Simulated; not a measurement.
**Hf_Sn (+1) in a 72-atom cell of SnO2 (P4_2/mnm)**

How does the lattice of SnO2 (P4_2/mnm) respond to Hf_Sn at charge +1, and which states lie at the filling edge? The model is a cell of 72 host atoms with 1 Sn taken out and 1 Hf put in.

Calculated with an electronic-structure code; plane-wave PAW DFT, r2SCAN; relaxation and single points of a defect supercell at fixed charge in a uniform background.

### 1. The starting structure

The cell holds 72 atoms: 23 Sn, 48 O and 1 Hf. Cell: a = 9.516 Å, b = 9.516 Å, c = 9.602 Å, α = 90.0°, β = 90.0°, γ = 90.0°. It derives from SnO2 (space group P4_2/mnm). Nearest the centre at fractional (0.500, 0.500, 0.667): Hf68 at 0.00 Å, O71 at 2.06 Å, O18 at 2.06 Å, O28 at 2.07 Å, O45 at 2.07 Å, O34 at 2.07 Å, O51 at 2.07 Å, Sn62 at 3.20 Å. The cell carries charge +1.

As a file:

```xyz
72
Lattice="9.5155 0.0000 0.0000 0.0000 9.5155 0.0000 0.0000 0.0000 9.6020" Properties=species:S:1:pos:R:3 pbc="T T T"
Sn    2.3789    2.3789    1.6003
Sn    0.0000    0.0000    0.0000
O     0.9233    3.8345    1.6003
O     3.8345    0.9233    1.6003
O     1.4556    1.4556    0.0000
O     3.3022    3.3022    0.0000
Sn    2.3789    2.3789    4.8010
Sn    0.0000    0.0000    3.2007
O     0.9233    3.8345    4.8010
O     3.8345    0.9233    4.8010
O     1.4556    1.4556    3.2007
O     3.3022    3.3022    3.2007
Sn    2.3789    2.3789    8.0017
Sn    0.0000    0.0000    6.4014
O     0.9233    3.8345    8.0017
O     3.8345    0.9233    8.0017
O     1.4556    1.4556    6.4014
O     3.3022    3.3022    6.4014
Sn    2.3789    7.1366    1.6003
Sn    0.0000    4.7578    0.0000
O     0.9233    8.5922    1.6003
O     3.8345    5.6810    1.6003
O     1.4556    6.2134    0.0000
O     3.3022    8.0599    0.0000
Sn    2.3789    7.1366    4.8010
Sn    0.0000    4.7578    3.2007
O     0.9233    8.5922    4.8010
O     3.8345    5.6810    4.8010
O     1.4556    6.2134    3.2007
O     3.3022    8.0599    3.2007
Sn    2.3789    7.1366    8.0017
Sn    0.0000    4.7578    6.4014
O     0.9233    8.5922    8.0017
O     3.8345    5.6810    8.0017
O     1.4556    6.2134    6.4014
O     3.3022    8.0599    6.4014
Sn    7.1366    2.3789    1.6003
Sn    4.7578    0.0000    0.0000
O     5.6810    3.8345    1.6003
O     8.5922    0.9233    1.6003
O     6.2134    1.4556    0.0000
O     8.0599    3.3022    0.0000
Sn    7.1366    2.3789    4.8010
Sn    4.7578    0.0000    3.2007
O     5.6810    3.8345    4.8010
O     8.5922    0.9233    4.8010
O     6.2134    1.4556    3.2007
O     8.0599    3.3022    3.2007
Sn    7.1366    2.3789    8.0017
Sn    4.7578    0.0000    6.4014
O     5.6810    3.8345    8.0017
O     8.5922    0.9233    8.0017
O     6.2134    1.4556    6.4014
O     8.0599    3.3022    6.4014
Sn    7.1366    7.1366    1.6003
Sn    4.7578    4.7578    0.0000
O     5.6810    8.5922    1.6003
O     8.5922    5.6810    1.6003
O     6.2134    6.2134    0.0000
O     8.0599    8.0599    0.0000
Sn    7.1366    7.1366    4.8010
Sn    4.7578    4.7578    3.2007
O     5.6810    8.5922    4.8010
O     8.5922    5.6810    4.8010
O     6.2134    6.2134    3.2007
O     8.0599    8.0599    3.2007
Sn    7.1366    7.1366    8.0017
Hf    4.7578    4.7578    6.4014
O     5.6810    8.5922    8.0017
O     8.5922    5.6810    8.0017
O     6.2134    6.2134    6.4014
O     8.0599    8.0599    6.4014
```

Screening for the image-charge correction: ε∞ = (4.60, 4.60, 4.91), ε0 = (13.48, 13.48, 10.42), from a response run on this crystal (DFPT, PBEsol) at that run's own cell.

The cell's shortest repeat is 9.5 Å.

The run is spin-polarised, with the moment locked to 1 μB.

### 2. Relaxing the atoms, r2SCAN

Random displacements of about 0.05 Å break the site symmetry at the start, so that the relaxation can reach a distorted minimum if there is one. Forces are taken at one point at (¼, ¼, ¼). The cell holds 1 electron fewer than the neutral one, with a uniform background that keeps it neutral on the whole. The electron count is odd, so at least one spin is unpaired; this run locks the moment at 1 μB.

The input, qp1_M1.relax/input.yaml:

```yaml
crystal:
  lattice:
    - [4.75775154, 0.0, 0.0]
    - [0.0, 4.75775154, 0.0]
    - [0.0, 0.0, 3.20068146]
  atoms:
    - { symbol: Sn, position: [0.5, 0.5, 0.5] }
    - { symbol: Sn, position: [0.0, 0.0, 0.0] }
    - { symbol: O, position: [0.19405723, 0.80594277, 0.5] }
    - { symbol: O, position: [0.80594277, 0.19405723, 0.5] }
    - { symbol: O, position: [0.30594277, 0.30594277, 0.0] }
    - { symbol: O, position: [0.69405723, 0.69405723, 0.0] }
  supercell: [2, 2, 3]
  defects: [{ substitution: { at: 67, symbol: Hf } }]
total_charge: 1
basis:
  ecutwfc: 500
  xc_grid: 2
hamiltonian:
  xc: r2scan
  pseudopotentials: { kind: paw, paw: { folder: soft_1 } }
kpoints:
  mp_grid: { grid: [1, 1, 1], shift: [0.25, 0.25, 0.25] }
magnetization:
  spin_polarized: true
  initial_magnetization: 1
  spin_locking: { lock_magnetization: hard }
scf:
  occupations: { method: fixed }
  max_iter: 60
output:
  forces: true
  charged_corrections: { epsilon: [4.6, 4.6, 4.91], static_epsilon: [13.48, 13.48, 10.42] }
relax:
  f_tol: 0.02
  max_steps: 80
  random_displacement: { amplitude: 0.05, seed: 862 }
checkpoint:
  write: "../qp1_M1.relax.run"
  compress: false
  write_wavefunctions: true
  write_every: 100000
```

Command:

```console
> dft run input.yaml --threads 4 --pin off --max-ram 15073MiB --backend cpu --events-out ev --progress --plain --runs-dir out
```

Numbers of over 12 decimals in the logs are rounded to 6 here.

Output:

```text
[... repeated set-up lines and file paths are left out, and long positions are rounded to six places ...]
Warning: This run holds its total moment fixed (magnetization.spin_locking.lock_magnetization: hard) and mixes its density by anderson or broyden (scf.mixing.algorithm, typed or taken by auto). [...]
Engine: dft, aarch64-unknown-linux-gnu
Pseudopotentials: kind: paw
Pseudopotential: Sn, paw, valence charge 14, recommended cutoff 500 eV (meta_gga), soft_1/Sn.paw
Pseudopotential: O, paw, valence charge 6, recommended cutoff 500 eV (meta_gga), soft_1/O.paw
Pseudopotential: Hf, paw, valence charge 26, recommended cutoff 500 eV (meta_gga), soft_1/Hf.paw
Functional definition: r2SCAN
  parameter k0 = 0.174
  parameter k1 = 0.065
  parameter a1 = 4.9479
  exchange = r2scan_x(k0 = k0, k1 = k1, a1 = a1)
  correlation = r2scan_c
Crystal: 72 atoms, lattice volume = 869.415 Å³
Basis set: ecut = 500 eV, 22119 PW (Γ), exchange–correlation on 144×144×144 points (8 copies of the dense FFT grid, shifted against one another)
Bands: 390, of which v1, the nominal top of the filled ones, is band 318 counted from 1 (317 counted from 0)
Symmetry: 1 space group operations
k-points: 1
Non-local potential: Sn, projectors of the file, l = 0: 2, l = 1: 2, l = 2: 2, l = 3: 1
Non-local potential: O, projectors of the file, l = 0: 2, l = 1: 2, l = 2: 1
Non-local potential: Hf, projectors of the file, l = 0: 3, l = 1: 2, l = 2: 2, l = 3: 3
PAW form: soft (Blöchl's): semilocal exchange-correlation on the pseudo side does not see the compensation charge
PAW frozen core: Sn, regenerated for the run's functional (the file was generated under x = pbe(κ = 0.804, μ = 0.219515), c = pbe(β = 0.066725))
PAW frozen core: O, regenerated for the run's functional (the file was generated under x = pbe(κ = 0.804, μ = 0.219515), c = pbe(β = 0.066725))
PAW frozen core: Hf, regenerated for the run's functional (the file was generated under x = pbe(κ = 0.804, μ = 0.219515), c = pbe(β = 0.066725))
PAW one-centre angular grid: Sn, 590 points (default); XC on 160 Gauss nodes
PAW one-centre angular grid: O, 302 points (default); XC on 160 Gauss nodes
PAW one-centre angular grid: Hf, 974 points (default); XC on 224 Gauss nodes
Initial density: superposition of atomic densities (chi_scale 0.1, normalization cell, long waves kept (reshape's long-wave potential 0.43 eV rms))
Starting moments: Σ|m| = 1 μB on 72 of 72 sites
Initial wavefunctions: pseudopotential atomic-orbital guess
Functional: x = r2scan, c = r2scan; τ floored in thin density (d = 2e-4 eV/Å³)
SCF iter   1: F=—  HF=-181950.824566 eV  |F-HF|=—  |Δ(HF+E_count)|=         —  Δρ=4.43e-2 (↑4.43e-2 ↓4.42e-2)  dr2=8.11e1  dr2_τ=1.59e0  dr2_m=1.10e-1  M=1.000 μB ∫|m|=1.072 μB  β_m=1.20  ethr=3.10e-3  ⟨swp⟩=4.0  Hψ=2489  notcnv=0  defer=138
preconditioner: auto → Resta (q_TF=auto, 2.589 Å⁻¹)  ε∞=3.3  [insulator: Δε(μ)=0.242 eV  Ē_g=20.622 eV  n_scr=250 (ndim 8)  ℏωp=31.5 eV  f_vac=0.000  ε∞_Penn≈3.3]
spin=Collinear: Resta preconditioning applied to the charge; magnetization (m = ρ↑ − ρ↓) channel mixes plain (no charge-response kernel on spin).
SCF iter   2: F=—  HF=-181940.370623 eV  |F-HF|=—  |Δ(HF+E_count)|=    1.05e1  Δρ=2.89e-2 (↑2.88e-2 ↓2.89e-2)  dr2=2.79e1  dr2_τ=1.59e-1  dr2_m=5.65e-2  M=1.000 μB ∫|m|=1.186 μB  β_m=1.20  ethr=3.10e-3  ⟨swp⟩=3.0  Hψ=1494  notcnv=0  defer=140  κ⁻¹=1.0e0(r=1)
SCF iter   3: F=—  HF=-181937.976188 eV  |F-HF|=—  |Δ(HF+E_count)|=    2.39e0  Δρ=1.45e-2 (↑1.45e-2 ↓1.45e-2)  dr2=4.61e0  dr2_τ=9.30e-2  dr2_m=2.91e-2  M=1.000 μB ∫|m|=1.209 μB  β_m=1.20  ethr=3.10e-3  ⟨swp⟩=2.5  Hψ=2140  notcnv=0  defer=141  κ⁻¹=1.2e-1(r=2)
SCF iter   4: F=—  HF=-181938.063499 eV  |F-HF|=—  |Δ(HF+E_count)|=   8.73e-2  Δρ=8.48e-3 (↑8.15e-3 ↓8.48e-3)  dr2=1.08e0  dr2_τ=2.49e-2  dr2_m=1.09e-2  M=1.000 μB ∫|m|=1.209 μB  β_m=1.20  ethr=7.25e-4  ⟨swp⟩=2.5  Hψ=1713  notcnv=0  defer=140  κ⁻¹=1.9e-2(r=3)
SCF iter   5: F=—  HF=-181938.186455 eV  |F-HF|=—  |Δ(HF+E_count)|=   1.23e-1  Δρ=4.00e-3 (↑3.92e-3 ↓4.00e-3)  dr2=2.76e-1  dr2_τ=7.47e-3  dr2_m=6.95e-3  M=1.000 μB ∫|m|=1.202 μB  β_m=1.20  ethr=1.70e-4  ⟨swp⟩=2.0  Hψ=1385  notcnv=0  defer=141  κ⁻¹=9.0e-3(r=4)
SCF iter   6: F=—  HF=-181938.277259 eV  |F-HF|=—  |Δ(HF+E_count)|=   9.08e-2  Δρ=1.71e-3 (↑1.56e-3 ↓1.71e-3)  dr2=7.52e-2  dr2_τ=1.44e-3  dr2_m=1.25e-3  M=1.000 μB ∫|m|=1.200 μB  β_m=1.20  ethr=4.35e-5  ⟨swp⟩=2.0  Hψ=1283  notcnv=0  defer=141  κ⁻¹=1.4e-3(r=5)
SCF iter   7: F=—  HF=-181938.289198 eV  |F-HF|=—  |Δ(HF+E_count)|=   1.19e-2  Δρ=8.77e-4 (↑8.42e-4 ↓8.77e-4)  dr2=2.16e-2  dr2_τ=4.07e-4  dr2_m=2.89e-4  M=1.000 μB ∫|m|=1.200 μB  β_m=1.20  ethr=1.18e-5  ⟨swp⟩=2.0  Hψ=1283  notcnv=0  defer=141  κ⁻¹=3.9e-4(r=6)
SCF iter   8: F=—  HF=-181938.289854 eV  |F-HF|=—  |Δ(HF+E_count)|=   6.56e-4  Δρ=4.78e-4 (↑4.43e-4 ↓4.78e-4)  dr2=5.11e-3  dr2_τ=8.16e-5  dr2_m=5.98e-5  M=1.000 μB ∫|m|=1.200 μB  β_m=1.20  ethr=3.40e-6  ⟨swp⟩=2.0  Hψ=1113  notcnv=0  defer=141  κ⁻¹=1.2e-4(r=7)
SCF iter   9: F=—  HF=-181938.291053 eV  |F-HF|=—  |Δ(HF+E_count)|=   1.20e-3  Δρ=1.94e-4 (↑1.83e-4 ↓1.94e-4)  dr2=7.33e-4  dr2_τ=1.67e-5  dr2_m=1.42e-5  M=1.000 μB ∫|m|=1.200 μB  β_m=1.20  ethr=8.05e-7  ⟨swp⟩=2.0  Hψ=1415  notcnv=0  defer=139  κ⁻¹=1.6e-5(r=8)
SCF iter  10: F=—  HF=-181938.291228 eV  |F-HF|=—  |Δ(HF+E_count)|=   1.75e-4  Δρ=1.07e-4 (↑1.05e-4 ↓1.07e-4)  dr2=2.85e-4  dr2_τ=5.40e-6  dr2_m=2.12e-6  M=1.000 μB ∫|m|=1.201 μB  β_m=1.20  ethr=1.15e-7  ⟨swp⟩=2.0  Hψ=1279  notcnv=0  defer=139  κ⁻¹=1.2e-5(r=8)
SCF iter  11: F=—  HF=-181938.291360 eV  |F-HF|=—  |Δ(HF+E_count)|=   1.32e-4  Δρ=6.66e-5 (↑6.54e-5 ↓6.66e-5)  dr2=9.79e-5  dr2_τ=1.80e-6  dr2_m=5.34e-7  M=1.000 μB ∫|m|=1.200 μB  β_m=1.20  ethr=4.48e-8  ⟨swp⟩=2.0  Hψ=1274  notcnv=0  defer=141  κ⁻¹=1.5e-5(r=8)
SCF iter  12: F=—  HF=-181938.291438 eV  |F-HF|=—  |Δ(HF+E_count)|=   7.84e-5  Δρ=3.35e-5 (↑3.17e-5 ↓3.35e-5)  dr2=2.16e-5  dr2_τ=3.00e-7  dr2_m=4.02e-7  M=1.000 μB ∫|m|=1.200 μB  β_m=1.20  ethr=1.54e-8  ⟨swp⟩=2.0  Hψ=1277  notcnv=0  defer=141  κ⁻¹=2.2e-5(r=8)
SCF iter  13: F=—  HF=-181938.291445 eV  |F-HF|=—  |Δ(HF+E_count)|=   6.95e-6  Δρ=1.93e-5 (↑1.86e-5 ↓1.93e-5)  dr2=7.31e-6  dr2_τ=8.61e-8  dr2_m=6.88e-8  M=1.000 μB ∫|m|=1.200 μB  β_m=1.20  ethr=1.57e-9  ⟨swp⟩=4.0  Hψ=2064  notcnv=0  κ⁻¹=2.6e-5(r=8)
SCF iter  14: F=-181938.291445 eV  HF=-181938.291445 eV  |F-HF|=3.14e-7  |Δ(HF+E_count)|=   2.07e-7  Δρ=7.99e-6 (↑7.99e-6 ↓7.82e-6)  dr2=1.30e-6  dr2_τ=1.87e-8  dr2_m=1.90e-8  M=1.000 μB ∫|m|=1.200 μB  ethr=1.15e-9  ⟨swp⟩=3.0  Hψ=1799  notcnv=0
SCF 1 converged in 14 iterations: F = -181938.291445 eV  dr2 = 1.30e-6
[...]
SCF iter   3: F=—  HF=-181940.261586 eV  |F-HF|=—  |Δ(HF+E_count)|=   7.15e-5  Δρ=1.15e-4 (↑1.15e-4 ↓1.15e-4)  dr2=2.32e-4  dr2_τ=4.03e-6  dr2_m=4.77e-8  M=1.000 μB ∫|m|=1.203 μB  β_m=1.20  ethr=1.35e-7  ⟨swp⟩=2.0  Hψ=990  notcnv=0  defer=139  κ⁻¹=4.9e-2(r=2)
SCF iter   4: F=—  HF=-181940.261630 eV  |F-HF|=—  |Δ(HF+E_count)|=   4.45e-5  Δρ=4.36e-5 (↑4.34e-5 ↓4.36e-5)  dr2=4.32e-5  dr2_τ=6.13e-7  dr2_m=6.55e-8  M=1.000 μB ∫|m|=1.203 μB  β_m=1.20  ethr=3.66e-8  ⟨swp⟩=2.0  Hψ=1130  notcnv=0  defer=136  κ⁻¹=2.1e-3(r=3)
SCF iter   5: F=—  HF=-181940.262753 eV  |F-HF|=—  |Δ(HF+E_count)|=   1.12e-3  Δρ=2.31e-5 (↑2.31e-5 ↓2.31e-5)  dr2=1.43e-5  dr2_τ=1.63e-7  dr2_m=9.95e-9  M=1.000 μB ∫|m|=1.203 μB  β_m=1.20  ethr=6.80e-9  ⟨swp⟩=2.0  Hψ=1279  notcnv=0  defer=136  κ⁻¹=5.4e-4(r=4)
SCF iter   6: F=—  HF=-181940.262756 eV  |F-HF|=—  |Δ(HF+E_count)|=   3.15e-6  Δρ=5.73e-6 (↑5.59e-6 ↓5.73e-6)  dr2=8.91e-7  dr2_τ=1.70e-8  dr2_m=2.19e-8  M=1.000 μB ∫|m|=1.203 μB  β_m=1.20  ethr=2.26e-9  ⟨swp⟩=2.0  Hψ=1258  notcnv=0  defer=136  κ⁻¹=1.3e-4(r=5)
SCF iter   7: F=—  HF=-181940.262756 eV  |F-HF|=—  |Δ(HF+E_count)|=   1.15e-7  Δρ=3.85e-6 (↑3.77e-6 ↓3.85e-6)  dr2=2.12e-7  dr2_τ=4.95e-9  dr2_m=6.19e-10  M=1.000 μB ∫|m|=1.203 μB  β_m=1.20  ethr=1.40e-10  ⟨swp⟩=2.0  Hψ=1256  notcnv=0  defer=136  κ⁻¹=2.2e-5(r=6)
SCF iter   8: F=-181940.262757 eV  HF=-181940.262757 eV  |F-HF|=1.19e-7  |Δ(HF+E_count)|=   2.84e-7  Δρ=2.16e-6 (↑2.16e-6 ↓2.09e-6)  dr2=6.42e-8  dr2_τ=1.63e-9  dr2_m=5.52e-10  M=1.000 μB ∫|m|=1.203 μB  ethr=1.57e-11  ⟨swp⟩=3.0  Hψ=2058  notcnv=0
SCF 4 converged in 8 iterations: F = -181940.262757 eV  dr2 = 6.42e-8
relax step   4: F+E_penalty+E_count = -181940.26275683 eV  Δ(F+E_penalty+E_count) = -1.506e-3 eV  max|allowed force component| = 4.385e-3 eV/Å  Δτ_max = 0.0056 Å  (8 SCF iters, accepted)
NSCF: frozen V_eff on 1 k-points
the band table was solved once a step of the walk had ended and its energy, with any forces and stress, was formed, with the checks that follow a solve (3382 applications of the Hamiltonian). They found nothing against the state; [...]
iter 1 solved again at ethr=1.01e-11 eV; its pass at ethr=3.10e-3 eV (dr2=6.42e-8 eV) is discarded
SCF iter   1: F=—  HF=-181940.262757 eV  |F-HF|=—  |Δ(HF+E_count)|=         —  Δρ=2.16e-6 (↑2.16e-6 ↓2.09e-6)  dr2=6.42e-8  dr2_τ=1.63e-9  dr2_m=5.53e-10  M=1.000 μB ∫|m|=1.203 μB  β_m=1.20  ethr=1.01e-11  ⟨swp⟩=2.0  Hψ=2176  notcnv=0
SCF iter   2: F=-181940.262757 eV  HF=-181940.262757 eV  |F-HF|=6.81e-8  |Δ(HF+E_count)|=   6.12e-8  Δρ=1.60e-6 (↑1.59e-6 ↓1.60e-6)  dr2=3.88e-8  dr2_τ=8.46e-10  dr2_m=1.81e-11  M=1.000 μB ∫|m|=1.203 μB  ethr=1.01e-11  ⟨swp⟩=3.0  Hψ=1817  notcnv=0
SCF 5 converged in 2 iterations: F = -181940.262757 eV  dr2 = 3.88e-8
NSCF: frozen V_eff on 1 k-points
the band table was solved once a step of the walk had ended and its energy, with any forces and stress, was formed, with the checks that follow a solve (2438 applications of the Hamiltonian). They found nothing against the state; [...]
SCF converged after 2 iterations
Stability not checked: this state was not tested for a lower state beside it, because the mixer in use, unlike msr1, does not test its closes by its own steps (another_mixer; see scf.mixing.algorithm and scf.lower_state_search)
Magnetization: 1.0000 μB (318.0000 up, 317.0000 down)
Absolute magnetization: 1.2033 μB (∫|ρ↑−ρ↓|, with the PAW one-centre terms)
Spin contamination: 0.0006 ħ² per cell (⟨S²⟩ above its minimum at these occupations)
Per-site moments (μB) at R_I (Å): [(-0.000694417, 0.848502), (-0.000637254, 0.848731), (0.023302, 0.848502), [... 69 left out ...]
Free energy (F): -181940.262757 eV
Harris-Foulkes:  -181940.262757 eV  (|F-HF|=6.81e-8)
Internal energy: -181940.262757 eV  (E = F + TS)
E sigma→0 (E₀):  -181940.262757 eV
Fermi energy:    8.788306 (↑ 8.788306, ↓ 8.561234) eV
--- Per-component energies (eV) ---
  E_band       = -2003.466228
  E_kinetic    = 12473.273478
  E_local      = -45355.197865  (includes V_loc(G=0)·N_el)
  E_nonlocal   = 5889.348508
  E_hartree    = 20858.470522
  E_xc         = -6280.908824
  E_vxc        = -7091.521945  (∫ρ·V_xc dr)
  E_paw        = -116845.379374  (= ΣΔE_a)
  E_vpaw       = -10077.812683  (= ΣTr[D̂ρ^β])
  E_aug_tail   = 0.014649  (compensation charges beyond the density's cutoff)
  E_vtau       = 441.487366  (kinetic-family band-sum trace: ∫τ·v_τ [+ j·A + Jᵃ·Aᵃ] dr)
  E_ewald      = -52695.584619
  E_core_change = 15.700768  (= ΣΔE_core)
  E_smearing   = -0.000000  (= −TS)
  E_closure    = 0.000000  (closes the sum)
  E_deformation_potential = 17.806020  (in the stress; not in F)
  Σ components = -181940.262757   (vs F -181940.262757, Δ=0.00e0)
--- Forces (eV/Å), atoms counted from 1 ---
  atom   1  Sn     0.00096507    -0.00018218    -0.00018986
  atom   2  Sn    -0.00349178    -0.00153669     0.00127970
  [... 15 atoms left out ...]
  atom  18  O      0.00118282    -0.00362660    -0.00067728
  [... 9 atoms left out ...]
  atom  28  O     -0.00162975     0.00162218     0.00065806
  [... 5 atoms left out ...]
  atom  34  O      0.00045775     0.00000880    -0.00176513
  [... 10 atoms left out ...]
  atom  45  O      0.00199527    -0.00058748     0.00083400
  [... 5 atoms left out ...]
  atom  51  O      0.00084982    -0.00030081    -0.00144645
  [... 1 atom left out ...]
  atom  53  O     -0.00029316     0.00121443     0.00119156
  [... 2 atoms left out ...]
  atom  56  Sn     0.00098755     0.00015883     0.00063561
  [... 5 atoms left out ...]
  atom  62  Sn     0.00134084     0.00236766    -0.00024790
  [... 5 atoms left out ...]
  atom  68  Hf    -0.00119497     0.00045171    -0.00220988
  [... 2 atoms left out ...]
  atom  71  O      0.00083849    -0.00007329     0.00044940
  [... 1 atom left out ...]
  max |Σ_I F_I| component: 1.16e-3 eV/Å
--- Charged-cell corrections in eV (Makov–Payne, q = +1.000 e, ε = [13.480, 13.480, 10.420]) ---
  F (periodic)     = -181940.262757  (uncorrected; the corrections below are reported, never added to it)
  E_corr1          = +0.171879  (monopole, q²α_M/2ε̄L, of the cell on which ε is isotropic)
  F Makov-Payne    = -181940.090877  (F + E_corr1; no measured alignment; for a localised charge, not one spread in a band: unchecked)
  no potential alignment in this run, which stands beside a crystal: run the host's input off dft write-host-input, and read the two finished runs by dft place-levels (neither reads a slab, a wire or a sheet, whose cell leaves a vacuum)
--- Band table (eV) ---
  k-point 0 ↑: bands = ["-52.9455", "-21.1176", "-21.0608", "-20.9949", [... 382 left out ...] "20.8061", "20.8079", "21.0162", "21.0331"]
  k-point 0 ↓: bands = ["-52.9476", "-21.1199", "-21.0633", "-20.9988", [... 382 left out ...] "20.8169", "20.8192", "21.0267", "21.0409"]
--- Relaxed structure (4 steps of the walk, 4 accepted, 0 SCFs on fresh bases) ---
  F+E_penalty+E_count = -181940.26275683 eV   max|allowed force component| = 4.385e-3 eV/Å
  atoms:
    - { symbol: Sn, position: [0.250727, 0.250583, 0.166365] }
    - { symbol: Sn, position: [0.000306, 0.000118, -0.000145] }
    [... 15 atoms left out ...]
    - { symbol: O, position: [0.345884, 0.345844, 0.666422] }
    [... 9 atoms left out ...]
    - { symbol: O, position: [0.402453, 0.597847, 0.498290] }
    [... 5 atoms left out ...]
    - { symbol: O, position: [0.402566, 0.598023, 0.834417] }
    [... 10 atoms left out ...]
    - { symbol: O, position: [0.598004, 0.402219, 0.498324] }
    [... 5 atoms left out ...]
    - { symbol: O, position: [0.598146, 0.402368, 0.834404] }
    [... 1 atom left out ...]
    - { symbol: O, position: [0.653093, 0.153321, 0.666334] }
    [... 2 atoms left out ...]
    - { symbol: Sn, position: [0.500274, 0.500128, 0.000359] }
    [... 5 atoms left out ...]
    - { symbol: Sn, position: [0.500326, 0.500114, 0.332345] }
    [... 5 atoms left out ...]
    - { symbol: Hf, position: [0.500309, 0.500142, 0.666375] }
    [... 2 atoms left out ...]
    - { symbol: O, position: [0.654651, 0.654509, 0.666287] }
    [... 1 atom left out ...]
```

Wall time 6.3 min (4 threads of Arm Neoverse V1, shared host); peak memory 5 GiB.

The steps of the relaxation:

| step | energy less that of the first step (eV) | largest force component (eV/Å) |
| --- | --- | --- |
| 1 | 0.0000 | 2.1337 |
| 2 | -1.6833 | 0.7937 |
| 3 | -1.9698 | 0.0457 |
| 4 | -1.9713 | 0.0044 |

The atoms that moved most (Å, from the sites as typed, ahead of the random displacement, the mean shift of all atoms taken out):

| atom | dx | dy | dz | length |
| --- | --- | --- | --- | --- |
| O71 | 0.013 | 0.013 | -0.001 | 0.019 |
| O18 | -0.014 | -0.013 | 0.001 | 0.019 |
| O34 | -0.007 | 0.008 | 0.014 | 0.017 |
| O51 | 0.008 | -0.007 | 0.013 | 0.017 |
| O28 | -0.008 | 0.007 | -0.013 | 0.017 |
| O45 | 0.006 | -0.008 | -0.013 | 0.017 |
| O17 | -0.010 | -0.010 | 0.000 | 0.014 |
| O72 | 0.010 | 0.010 | 0.000 | 0.014 |

The largest force component ends at 0.0044 eV/Å, within the tolerance of 0.02 eV/Å. The energy fell by 1.97 eV, counted from the randomly displaced start.

Neighbours of Hf68 at the end:

| atom | distance (Å) |
| --- | --- |
| O71 | 2.077 |
| O18 | 2.077 |
| O51 | 2.082 |
| O34 | 2.082 |
| O45 | 2.082 |
| O28 | 2.082 |
| Sn56 | 3.207 |
| Sn62 | 3.207 |

[end of part 1 of 2]

[Logs are printed without paths, hosts, clocks, repeated set-up lines and the standing remarks that a program may print on its own settings, such as how far it seeks lower states.]

[Hosts, paths, dates, database ids (printed as entryN), source tags and the programs' standing remarks are cut or masked in the printed files.]

[A defect's name tells the site on which it was built; relaxed atoms can leave that site.]

[For some hosts the program warned that the k-mesh of the response run may be too coarse for force constants and the static dielectric constant; such warnings are not shown here.]
